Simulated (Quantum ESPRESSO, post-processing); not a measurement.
# Pt(100) under a row of overlayers, part 2 of 2

Aim: how a monolayer of each of several elements shifts the work function of Pt(100).

Quantum ESPRESSO 7.5; plane-wave DFT, PBE, GBRV ultrasoft pseudopotentials.

So far. Step 14 (SCF with pw.x, Sn overlayer): The covered face stands at 3.99 eV against 5.70 eV when clean. Step 14 (SCF with pw.x, Sn overlayer): Inside the slab this potential holds the local part of the pseudopotentials, which can be repulsive at the nuclei; only its value in the vacuum has a meaning of its own.

**15. Projections on atomic orbitals, Sn overlayer**

File Sn.pdos.in:

```
&projwfc
  prefix = 'Sn.esm'
  outdir = './out'
  filpdos = 'Sn.pdos'
  Emin = -12.836
  Emax = -0.836
  DeltaE = 0.1
  ngauss = 0
  degauss = 0.01
/
```

Run with:

```console
$ OMP_NUM_THREADS=1 mpirun -n 4 projwfc.x -in Sn.pdos.in > Sn.pdos.out
```

The job ended after 1.8 s (4 MPI ranks of Arm Neoverse V1, shared host; peak memory 0.09 GiB).

This step gave:

```
spilling of the projection : 0.001
```

Projected DOS an atom over height of the atomic layer and energy from the Fermi level. Columns are the atomic layers from the bottom up.

Ten even steps from '_' (0.07 states/eV) to '@' (2.49 states/eV), each cell a mean:
```
..____....::
____________
--::::::....
######++==..
**++++**==..
@@++--++==__
%%====++++__
%%==******..
##--====##..
%%====**%%..
++++++==++..
##%%@@##%%..
====****##..
==****++##..
--++====++..
::++--++==__
--##==++--__
::****==--__
__----::::__
__::::....__
____________
____________
```
Columns: height of the atomic layer (Å) from -5.10 to 5.10 (not evenly spaced); rows upwards: energy from the Fermi level (eV) from -8.00 to 1.50.

The atomic orbitals miss 0.1 % of the occupied states; for empty states the projections can miss much more.

**16. Relaxing the ions, Pb overlayer**

System of this step: Pt(100), 5 layers, one monolayer of Pb on hollow sites. The cell holds 6 atoms: 5 Pt and 1 Pb. Cell: a = 2.772 Å, b = 2.772 Å, c = 26.840 Å, α = 90.0°, β = 90.0°, γ = 90.0°. It derives from Pt. Vacuum lies along c.

File Pb.relax.in:

```
&control
  prefix = 'Pb.relax'
  outdir = './out'
  pseudo_dir = './pseudo'
  nstep = 40
  forc_conv_thr = 0.001
  calculation = 'relax'
/
&system
  ibrav = 0
  nat = 6
  ntyp = 2
  ecutwfc = 40
  ecutrho = 200
  occupations = 'smearing'
  smearing = 'mv'
  degauss = 0.02
/
&electrons
  conv_thr = 1e-07
  mixing_beta = 0.4
  electron_maxstep = 120
  mixing_mode = 'local-TF'
/
&ions
/
ATOMIC_SPECIES
  Pt  195.0840  pt_pbe_v1.4.uspp.F.UPF
  Pb  207.2000  pb_pbe_v1.uspp.F.UPF
CELL_PARAMETERS angstrom
  2.77185858225127 0.00000000000000 0.00000000000000
  0.00000000000000 2.77185858225127 0.00000000000000
  0.00000000000000 0.00000000000000 26.84000000000000
ATOMIC_POSITIONS crystal
  Pt  0.000000000000 0.000000000000 0.309239940387 0 0 0
  Pt  0.500000000000 0.500000000000 0.382265275708 0 0 0
  Pt  0.000000000000 0.000000000000 0.455290611028 0 0 0
  Pt  0.500000000000 0.500000000000 0.528315946349
  Pt  0.000000000000 0.000000000000 0.601341281669
  Pb  0.500000000000 0.500000000000 0.676881922098
K_POINTS automatic
  10 10 1 0 0 0
```

Run with:

```console
$ OMP_NUM_THREADS=1 mpirun -n 4 pw.x -nk 4 -in Pb.relax.in > Pb.relax.out
```

It took 14 min on 4 MPI ranks; peak memory 0.69 GiB; 56 min of CPU time.

Step by step:

```tsv
step	energy less that of the first step (eV)	largest force (eV/Å)
1	0.0000	1.8790
2	-0.0801	1.4463
3	-0.1411	1.0715
4	-0.1975	0.6492
5	-0.2309	0.4071
6	-0.2422	0.4592
7	-0.2560	0.4708
8	-0.2768	0.4374
9	-0.3002	0.3153
10	-0.3108	0.1910
11	-0.3163	0.0582
12	-0.3169	0.0269
13	-0.3169	0.0171
```

The atoms that moved most (Å):

```tsv
atom	dx	dy	dz	length
Pb6	0.000	0.000	0.483	0.483
Pt5	0.000	0.000	0.159	0.159
Pt4	0.000	0.000	0.067	0.067
```

Final coordinates:

```xyz
6
Lattice="2.7719 0.0000 0.0000 0.0000 2.7719 0.0000 0.0000 0.0000 26.8400" Properties=species:S:1:pos:R:3
Pt    0.0000    0.0000    8.3000
Pt    1.3859    1.3859   10.2600
Pt    0.0000    0.0000   12.2200
Pt    1.3859    1.3859   14.2466
Pt    0.0000    0.0000   16.2987
Pb    1.3859    1.3859   18.6501
```

The relaxation lowers the energy by 53 meV an atom. On the free atoms the largest force ends at 0.017 eV/Å.

Read from the output:

| Quantity | Value |
| --- | --- |
| free energy | -16564.8011 eV |
| Fermi energy | 7.643 eV |

**17. SCF with pw.x, Pb overlayer, with startingpot = atomic**

File Pb.esm.try.in:

```
&control
  prefix = 'Pb.esm'
  outdir = './out'
  pseudo_dir = './pseudo'
  calculation = 'scf'
  tprnfor = .true.
/
&system
  ibrav = 0
  nat = 6
  ntyp = 2
  ecutwfc = 40
  ecutrho = 200
  occupations = 'smearing'
  smearing = 'mv'
  degauss = 0.02
  assume_isolated = 'esm'
  esm_bc = 'bc1'
/
&electrons
  conv_thr = 1e-07
  mixing_beta = 0.4
  electron_maxstep = 120
  mixing_mode = 'local-TF'
/
ATOMIC_SPECIES
  Pt  195.0840  pt_pbe_v1.4.uspp.F.UPF
  Pb  207.2000  pb_pbe_v1.uspp.F.UPF
CELL_PARAMETERS angstrom
  2.77185858225127 0.00000000000000 0.00000000000000
  0.00000000000000 2.77185858225127 0.00000000000000
  0.00000000000000 0.00000000000000 26.84000000000000
ATOMIC_POSITIONS crystal
  Pt  0.000000000000 0.000000000000 -0.192811626300
  Pt  0.500000000000 0.500000000000 -0.119786291000
  Pt  0.000000000000 0.000000000000 -0.046760955700
  Pt  0.500000000000 0.500000000000 0.028744001100
  Pt  0.000000000000 0.000000000000 0.105200928200
  Pb  0.500000000000 0.500000000000 0.192811626300
K_POINTS automatic
  10 10 1 0 0 0
```

Run with:

```console
$ OMP_NUM_THREADS=1 mpirun -n 4 pw.x -nk 4 -in Pb.esm.try.in > Pb.esm.try.out
```

Run time: 28 min. Hardware: 4 MPI ranks; peak memory 0.69 GiB.

The run ended without convergence. The estimated SCF accuracy went from 2.97e+03 Ry in the first cycle kept to 14.8 Ry at best and 244 Ry in the last.

From atomic densities this run did not converge under open boundaries; a start from the density of a periodic run is one way round.

**18. Ground state, Pb overlayer**

Pb.esm.pre.in, as its differences from the input of step 17:

```diff
@@ -1,3 +1,3 @@
 &control
-  prefix = 'Pb.esm'
+  prefix = 'Pb.esm.pre'
   outdir = './out'
@@ -16,7 +16,5 @@
   degauss = 0.02
-  assume_isolated = 'esm'
-  esm_bc = 'bc1'
 /
 &electrons
-  conv_thr = 1e-07
+  conv_thr = 1e-05
   mixing_beta = 0.4
```

Run with:

```console
$ OMP_NUM_THREADS=1 mpirun -n 4 pw.x -nk 4 -in Pb.esm.pre.in > Pb.esm.pre.out
```

It took 1.9 min on 4 MPI ranks; peak memory 0.56 GiB.

This step gave:

```
free energy  : -16564.8010 eV
Fermi energy : 7.636 eV
```

**19. SCF with pw.x, Pb overlayer**

Pb.esm.in, as its differences from the input of step 18:

```diff
@@ -1,3 +1,3 @@
 &control
-  prefix = 'Pb.esm.pre'
+  prefix = 'Pb.esm'
   outdir = './out'
@@ -16,5 +16,7 @@
   degauss = 0.02
+  assume_isolated = 'esm'
+  esm_bc = 'bc1'
 /
 &electrons
-  conv_thr = 1e-05
+  conv_thr = 1e-07
   mixing_beta = 0.4
@@ -22,2 +24,3 @@
   mixing_mode = 'local-TF'
+  startingpot = 'file'
 /
```

Run with:

```console
$ cp -r out/Pb.esm.pre.save out/Pb.esm.save
$ OMP_NUM_THREADS=1 mpirun -n 4 pw.x -nk 4 -in Pb.esm.in > Pb.esm.out
```

The job ended after 3.5 min (4 MPI ranks; peak memory 0.65 GiB).

Numbers from this step:

- free energy: -16564.7918 eV
- Fermi energy: -4.481 eV
- vacuum line at the lower end of the cell, over the Fermi level: 5.675 eV
- vacuum line at the upper end of the cell, over the Fermi level: 3.288 eV

The potential energy, planar mean oscillates, so the rows of the table below give means over windows of 2.02 Å about each position, cut where the curve ends. Its maxima inside the range that stand out by 2 % of the span (Å: eV): -4.2: -2.45, -2.2: -2.62, -0.2: -1.83, 1.8: -1.50, 3.9: -1.01. Its minima: -5.1: -20.9, -3.2: -21.3, -1.2: -21.3, 0.8: -21.2, 2.8: -21.1, 5.1: -23.8.

Electrostatic potential energy of an electron; zero at the Fermi level. The potential energy, planar mean by z; means over each step:

```tsv
z (Å)	potential energy, planar mean (eV)
-12.41	5.67
-10.39	5.67
-8.37	5.65
-6.35	-0.977
-4.33	-12.4
-2.31	-12.7
-0.29	-11.7
1.73	-11.3
3.75	-9.78
5.77	-11.5
7.79	3.07
9.81	3.29
11.83	3.29
```

The covered face stands at 3.29 eV against 5.70 eV when clean.

Inside the slab this potential holds the local part of the pseudopotentials, which can be repulsive at the nuclei; only its value in the vacuum has a meaning of its own.

**20. Projections on atomic orbitals, Pb overlayer**

File Pb.pdos.in:

```
&projwfc
  prefix = 'Pb.esm'
  outdir = './out'
  filpdos = 'Pb.pdos'
  Emin = -12.481
  Emax = -0.481
  DeltaE = 0.1
  ngauss = 0
  degauss = 0.01
/
```

Run with:

```console
$ OMP_NUM_THREADS=1 mpirun -n 4 projwfc.x -in Pb.pdos.in > Pb.pdos.out
```

The job ended after 1.8 s (4 MPI ranks; peak memory 0.09 GiB).

This step gave:

| Property | Result |
| --- | --- |
| spilling of the projection | 9.00e-4 |

Projected DOS an atom over height of the atomic layer and energy from the Fermi level. Columns are the atomic layers from the bottom up.

Ten even steps from '0' (0.05 states/eV) to '9' (2.42 states/eV), each cell a mean:
```
100112
100111
333321
778651
754651
953460
945550
846671
734571
844781
566561
689781
456582
465671
354440
363640
375630
267420
033210
022100
000000
000001
```
Columns: height of the atomic layer (Å) from -5.18 to 5.18 (not evenly spaced); rows upwards: energy from the Fermi level (eV) from -8.00 to 1.40.

The atomic orbitals miss 0.1 % of the occupied states; for empty states the projections can miss much more.

**21. The series side by side**

Against the clean face, with Pauling's electronegativity for orientation:

```tsv
overlayer	electronegativity	height over the top plane (Å)	change of work function (eV)
Ge	2.01	1.84	-0.99
Sn	1.96	2.19	-1.72
Pb	2.33	2.35	-2.42
```

All levels:

```tsv
level	covered face (eV)	bare face (eV)	CPU time (s)
clean	5.705	5.705	479.1
Ge	4.71	5.695	591.4
Sn	3.99	5.682	573.5
Pb	3.288	5.675	850.4
```

**22. A check by hand**

Under Pb the faces differ by -2.39 eV. By the Helmholtz relation p = −Δφ A/180.95 = +0.1014 e Å a cell, or +0.49 D.

**23. Summary of results**

```yaml
work_function_of_the_clean_face: 5.70 eV
change_under_ge: -0.99 eV
change_under_sn: -1.72 eV
change_under_pb: -2.42 eV
```

**Reading.** On a clean face of 5.70 eV the changes run from -2.42 eV (Pb) to -0.99 eV (Ge) (PBE, GBRV ultrasoft). Electronegativity alone doesn't order the changes: height, charge transfer and the push-back of the metal's own spill-out all enter the dipole. Of 4 overlayers planned, 3 are shown; the others were not run or did not converge. The bare face moves by 0.03 eV over the row; it should not move at all, so the changes above are uncertain by about as much. Full 1×1 monolayers on one site are model structures; at this coverage neighbours depolarise each other, and real layers may take other sites or reconstruct. The upper layers were relaxed under PBE at the tabulated lattice constant. Spin-orbit coupling is left out; depending on the atoms that carry the levels of interest, it can split and shift them by tenths of an eV to an eV or more.

Comparison with the measured values:

| quantity | measured | PBE, GBRV ultrasoft, clean |
| --- | --- | --- |
| work function (clean (100) face, which reconstructs) (eV) | 5.7 | 5.70 (+0.00 eV) |

Measured values from arxiv:1902.07811 (2019).

Verdict: The work function is off by +0.00 eV: good agreement. The grades are ours: good and fair within 3 and 7 % for the work function. Other measurements of the same face can differ from the value quoted by 0.1 to 0.2 eV.

[Logs are printed without paths, hosts, clocks, repeated set-up lines and the standing remarks that a program may print on its own settings, such as how far it seeks lower states.]

[Hosts, paths, dates, database ids (printed as entryN), source tags and the programs' standing remarks are cut or masked in the printed files.]

[Maps of the electrostatic potential energy from the unnamed code leave out the sawtooth potential of an applied field or a dipole correction, so their vacuum need not be flat; planar profiles and work functions include it.]
